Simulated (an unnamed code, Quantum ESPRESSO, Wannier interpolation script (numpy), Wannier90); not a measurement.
# AgPd: spin Hall conductivity from Wannier functions, part 3 of 3

Wanted: a Wannier model of AgPd with spin–orbit coupling and its spin Hall conductivity.

Quantum ESPRESSO and Wannier90; PBE, plane waves, spinors with spin–orbit coupling; Wannier interpolation.

So far. Step 8 (Berry-phase sums): The model follows the run's bands within 1.5 eV of the Fermi energy to 21 meV r.m.s. and 125 meV at worst, inside the 50 and 400 meV that were set as limits. Step 8 (Berry-phase sums): On the meshes from coarse to fine the spin Hall component z:xy at 300 K reads 659, 808 and 885 (hbar/e) S/cm. The last step changes it by about 9 %.

In doubt: a PseudoDojo file used here is known to give poor structures and forces, which bears on pressures, cells, forces and phonons.

## 9. Spin Hall conductivity by postw90

Level of this step: PBE plane-wave DFT on spinors with spin-orbit coupling, PseudoDojo norm-conserving fully relativistic potentials; Wannier interpolation, rigid bands, intrinsic parts (Wannier90).

postw90 gives one component by its own formula, as a check of size and sign.

The input, w.win:

```
(the same file with)
berry = true
berry_task = shc
shc_method = qiao
berry_kmesh = 18 18 9
shc_alpha = 2
shc_beta = 3
shc_gamma = 1
kubo_adpt_smr = false
kubo_smr_fixed_en_width = 0.02
fermi_energy_min = 17.1103
fermi_energy_max = 19.1103
fermi_energy_step = 0.1
```

Started as:

```console
OMP_NUM_THREADS=1 mpirun -n 2 postw90.x w > shc.out
```

What it wrote:

```text
[excerpt: banners, tables of k-points and intermediate centres left out]
                                    SYSTEM
                                    ------
                              Lattice Vectors (Ang)
                    a_1     2.814081   0.000000   0.000000
                    a_2    -1.407040   2.437066   0.000000
                    a_3     0.000000   0.000000   4.678991
                   Unit Cell Volume:      32.08898  (Ang^3)
                        Reciprocal-Space Vectors (Ang^-1)
                    b_1     2.232766   1.289088  -0.000000
                    b_2     0.000000   2.578177   0.000000
                    b_3     0.000000  -0.000000   1.342851
 *----------------------------------------------------------------------------*
 |   Site       Fractional Coordinate          Cartesian Coordinate (Ang)     |
 +----------------------------------------------------------------------------+
 | ag   1   0.00000   0.00000   0.50000   |    0.00000   0.00000   2.33950    |
 | pd   1   0.66667   0.33333   0.00000   |    1.40704   0.81236   0.00000    |
 *----------------------------------------------------------------------------*
 *-------------------------------- POSTW90 -----------------------------------*
 |  Number of Wannier Functions               :                36             |
 |  Number of electrons per state             :                 1             |
 |  Scissor shift applied to conduction bands :             0.000             |
 |  Number of valence bands                   :       not defined             |
 |  Fermi energy     :      21 steps from   17.110 to   19.110 eV             |
 |  Output verbosity (1=low, 5=high)          :                 1             |
 |  Timing Level (1=low, 5=high)              :                 1             |
[... cut ...]
 +----------------------------------------------------------------------------+
 | Completeness relation is fully satisfied [Eq. (B1), PRB 56, 12847 (1997)]  |
 +----------------------------------------------------------------------------+
 |                  b_k Vectors (Ang^-1) and Weights (Ang^2)                  |
 |                  ----------------------------------------                  |
 |            No.         b_k(x)      b_k(y)      b_k(z)        w_b           |
 |            ---        --------------------------------     --------        |
 +----------------------------------------------------------------------------+
 |                           b_k Directions (Ang^-1)                          |
 |                           -----------------------                          |
 |            No.           x           y           z                         |
 |            ---        --------------------------------                     |
 +----------------------------------------------------------------------------+
 Reading restart information from file w.chk :
 written on   at 22:02:47 ... done
 Reading overlaps from w.mmn in get_AA_R
 Reading spin matrices from w.spn in get_SS_R : Created
 Reading spin matrices from w.spn in get_SHC_R : Created
 Reading overlaps from w.mmn in get_SHC_R
 Properties calculated in module  b e r r y
   * Spin Hall Conductivity
     Qiao's SHC (Phys.Rev.B 98.214402)
     Fermi energy scan
 Calculation started
 Interpolation grid: 18 18 9
 Using fixed smearing
       fixed smearing width    0.020 eV
 Output data files related to Spin Hall conductivity:
   * w-shc-fermiscan.dat
 All done: postw90 exiting
```

Hardware: 2 MPI ranks of Arm Neoverse V1, shared host.

T = 0 K, mesh [18, 18, 9]. Spin Hall conductivity, x:yz against shift of the Fermi energy, zero at the Fermi energy typed for the model:

```
shift of the Fermi energy (eV)  spin Hall conductivity, x:yz ((hbar/e) S/cm)
                        -1.000                                          1291
                        -0.900                                           695
                        -0.800                                           174
                        -0.700                                           194
                        -0.600                                           795
                        -0.500                                           627
                        -0.400                                           331
                        -0.300                                           320
                        -0.200                                           337
                        -0.100                                           397
                         0.000                                           557
                         0.100                                           238
                         0.200                                           413
                         0.300                                          -5.6
                         0.400                                           143
                         0.500                                           271
                         0.600                                           134
                         0.700                                           135
                         0.800                                           126
                         0.900                                           119
                         1.000                                          1891
```

The scan is centred on the Fermi energy typed for the model. At zero temperature and on this coarse mesh it is a rough check: at zero shift it gives 557, and the dense sum at 300 K gave 470 for this component, at a Fermi energy moved by -59 meV.

## 10. Size in conductance quanta

The volume an atom is 16.04 Å³, and its cube root, d = 2.52 Å, serves as a length scale. One conductance quantum over that length gives (e²/h)/d = 3.874×10⁻⁵ S / 2.52×10⁻⁸ cm = 1537 S/cm. The computed 885 (ħ/e) × S/cm is 0.58 of that. For a sample with a resistivity of 50 μΩ cm (σ = 2×10⁴ S/cm, a value assumed for the example) the spin Hall angle, θ = (2e/ħ) σ_s/σ, would be 2 × 885/20000 = 8.8 %; authors who leave out the factor 2 quote half of that.

## 11. Outcome

```json
{
  "spin Hall conductivity z:xy (spin:current,field) at 300 K": "885 (hbar/e) S/cm",
  "Wannier functions": "36, miss along the path 21 meV r.m.s. near the Fermi energy"
}
```

In words: The spin Hall conductivity z:xy is 885 (hbar/e) S/cm, a sizeable value. Within ±1.0 eV this spin Hall component is largest in size, about 1072, with the Fermi energy shifted by -0.10 eV; away from zero shift the mesh wasn't checked. Along the transition series the intrinsic spin Hall conductivity tends to be negative up to about seven s and d electrons an atom and positive beyond, following the sign of L·S. This crystal has 10, and its sign follows the trend. The curvature on the map reaches about 55 Å². Only the intrinsic part is computed; wherever there are carriers, scattering adds side-jump and skew parts of either sign. The cell comes from a database of computed structures and need not be a phase that has been made.

[Logs and program files are shortened in this print: banners, set-up blocks, solver, clock and traceback lines can be left out without a mark of their own.]

[Logs are printed without paths, hosts, clocks, repeated set-up lines and the standing remarks that a program may print on its own settings, such as how far it seeks lower states.]

[Hosts, paths, dates, database ids (printed as entryN), source tags and the programs' standing remarks are cut or masked in the printed files.]

[Where a cell is said to come from a database of computed structures, the database is the Materials Project.]

[Lattice constants of own cells that a recipe calls measured were typed without a cited source.]

[This study's Quantum ESPRESSO runs used version 7.5.]
